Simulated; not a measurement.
**Sensitivity of the G0W0 gap of Si3N4 (I-43d)**

Aim: change settings of a G0W0 run on Si3N4 (I-43d) and see what moves.

Calculated with an electronic-structure code; G0W0 on LDA, plane waves, PAW.

Most raw output is cut from this account.

**1. Starting point**

It takes space group I-43d (No. 220, cubic). Conventional cell: a = 6.475 Å, b = 6.475 Å, c = 6.475 Å, α = 90.00°, β = 90.00°, γ = 90.00°. Nearest to Si lie 4 N at 1.75 Å. Nearest to N lie 3 Si at 1.75 Å. Farther neighbours and most contacts between anions are not listed.

Coordinates:

```
Si N
1.0
    -3.23735    3.23735    3.23735
     3.23735   -3.23735    3.23735
     3.23735    3.23735   -3.23735
Si N
6 8
Direct
  0.25000 0.12500 0.87500
  0.87500 0.25000 0.12500
  0.75000 0.37500 0.62500
  0.62500 0.75000 0.37500
  0.12500 0.87500 0.25000
  0.37500 0.62500 0.75000
  0.56280 0.56280 0.56280
  0.43720 0.50000 0.00000
  0.50000 0.00000 0.93720
  0.00000 0.43720 0.50000
  0.93720 0.50000 0.00000
  0.06280 0.06280 0.06280
  0.00000 0.93720 0.50000
  0.50000 0.00000 0.43720
```

The cell and positions come from the Crystallography Open Database and are kept as given unless a step says otherwise. This is not the form that Si3N4 usually takes at ambient conditions. The default PAW set here is soft_2. Its files were made with PBE.

**2. The base run: 2×2×2 mesh, 289 empty bands, screening to 96 eV**

G0W0 replaces the xc potential by the self-energy, built once from these orbitals. Only a window of levels is corrected, while the sums run over the empty bands that the input names.

File input.yaml:

```yaml
crystal:
  lattice:
    - [-3.23735, 3.23735, 3.23735]
    - [3.23735, -3.23735, 3.23735]
    - [3.23735, 3.23735, -3.23735]
  atoms:
    - { symbol: Si, position: [0.25, 0.125, 0.875] }
    - { symbol: Si, position: [0.875, 0.25, 0.125] }
    - { symbol: Si, position: [0.75, 0.375, 0.625] }
    - { symbol: Si, position: [0.625, 0.75, 0.375] }
    - { symbol: Si, position: [0.125, 0.875, 0.25] }
    - { symbol: Si, position: [0.375, 0.625, 0.75] }
    - { symbol: "N", position: [0.5628, 0.5628, 0.5628] }
    - { symbol: "N", position: [0.4372, 0.5, 0.0] }
    - { symbol: "N", position: [0.5, 0.0, 0.9372] }
    - { symbol: "N", position: [0.0, 0.4372, 0.5] }
    - { symbol: "N", position: [0.9372, 0.5, 0.0] }
    - { symbol: "N", position: [0.0628, 0.0628, 0.0628] }
    - { symbol: "N", position: [0.0, 0.9372, 0.5] }
    - { symbol: "N", position: [0.5, 0.0, 0.4372] }
kpoints:
  mp_grid: { grid: [2, 2, 2] }
hamiltonian:
  xc: lda
scf:
  occupations: { method: fixed }
gw:
  n_empty_bands: 289
  ecut_chi: 96
  qp_bands: [v4, c4]
  qp_kpoints: band_edges
  screening: { model: contour_deformation }
```

Launch:

```bash
$ dft run input.yaml --threads 3 --pin off --max-ram 92160MiB --backend cuda --events-out ev --progress --plain --runs-dir out --devices 1 --max-vram 13GiB
```

The job ended after 9.3 s (1 × NVIDIA H100 80GB HBM3 (shared by 6 runs) with 3 threads of AMD EPYC 7R13 (Zen 3), shared host; peak memory 1.1 GiB; 9.5 s of CPU time).

Numbers from this step:

* bands summed: 321
* RPA ε∞ on this mesh (eigenvalues): 4.736, 4.736, 4.736
* plane waves in the screening matrix: 321
* q-points in the mesh: 8
* G0W0 gap on the mesh: 5.980 eV
* k of the valence top: 0, 0, -0.5
* k of the conduction bottom: 0, 0, 0
* starting gap on the mesh: 4.461 eV
* Z at the valence top: 0.7869
* Z at the conduction bottom: 0.8285
* least direct G0W0 gap on the computed points: 6.063 eV

The gap on the mesh goes from 4.46 eV to 5.98 eV, a correction of +1.52 eV. Between the two edge states, bare exchange in place of the xc potential would open the gap by 9.52 eV, and correlation takes back 8.00 eV.

**3. Variant: guard bands**

Changes to input.yaml since step 2:

```diff
@@ -27,4 +27,4 @@
 gw:
-  n_empty_bands: 289
-  ecut_chi: 96
+  n_empty_bands: 220
+  ecut_chi: 80
   qp_bands: [v4, c4]
@@ -32 +32,2 @@
   screening: { model: contour_deformation }
+  n_guard_bands: 12
```

Wall time 8.5 s (1 × NVIDIA H100 80GB HBM3 (shared by 6 runs) with 3 threads); peak memory 1.1 GiB; 5 s of CPU time.

The G0W0 gap on the mesh is 5.914 eV.

Against the base:

```
              setting  base  variant
          empty bands   289      220
screening cutoff (eV)    96       80
        n guard bands     -       12
```

```
                                    quantity  variant   base
                    starting gap on the mesh    4.461  4.461
                        G0W0 gap on the mesh    5.914  5.980
least direct G0W0 gap on the computed points    5.999  6.063
                        Z at the valence top    0.789  0.787
                  Z at the conduction bottom    0.829  0.829
```

**4. Variant: larger pair-density box**

Changes to input.yaml since step 3:

```diff
@@ -27,4 +27,4 @@
 gw:
-  n_empty_bands: 220
-  ecut_chi: 80
+  n_empty_bands: 308
+  ecut_chi: 100
   qp_bands: [v4, c4]
@@ -32,2 +32,2 @@
   screening: { model: contour_deformation }
-  n_guard_bands: 12
+  ecutfock_ratio: 2
```

Run time: 14 s. Hardware: 1 × NVIDIA H100 80GB HBM3 (shared by 6 runs) with 3 threads; peak memory 1.1 GiB.

The G0W0 gap on the mesh is 5.993 eV.

Against the base:

```
              setting  base  variant
          empty bands   289      308
screening cutoff (eV)    96      100
       ecutfock ratio     -        2
```

```
                                    quantity  variant   base
                    starting gap on the mesh    4.461  4.461
                        G0W0 gap on the mesh    5.993  5.980
least direct G0W0 gap on the computed points    6.073  6.063
                        Z at the valence top    0.786  0.787
                  Z at the conduction bottom    0.828  0.829
```

**5. What came out**

* base: 5.98 eV, 9.3 s
* guard bands: 5.91 eV, 8.5 s
* larger pair-density box: 5.99 eV, 14 s

In words: Guard bands: the gap moves by −0.07 eV. The variant differs from the base in empty bands, screening cutoff and n guard bands together, so the change can't be laid to one of them. Larger pair-density box: the gap moves by +0.01 eV. The variant differs from the base in empty bands, screening cutoff and ecutfock ratio together, so the change can't be laid to one of them. All runs here use a coarse mesh and modest cutoffs; they test settings and are not final values. The 2×2×2 mesh is coarse for this cell (its supercell is 11 Å along the shortest edge). The RPA ε∞ on it, from the LDA start, is 4.74; such meshes misread the long-range screening, most where the gap is narrow.

[Paths, hosts, dates, memory and timing lines, banners, echoed tables and standing remarks are left out of the program output.]

[Logs are printed without paths, hosts, clocks, repeated set-up lines and the standing remarks that a program may print on its own settings, such as how far it seeks lower states.]

[Runs of the session that timed out or met a known fault of the program may be left out.]

[Cells called generated may have been cut or substituted from an entry of the Crystallography Open Database or the Materials Project.]

[Hosts, paths, dates, database ids (printed as entryN), source tags and the programs' standing remarks are cut or masked in the printed files.]
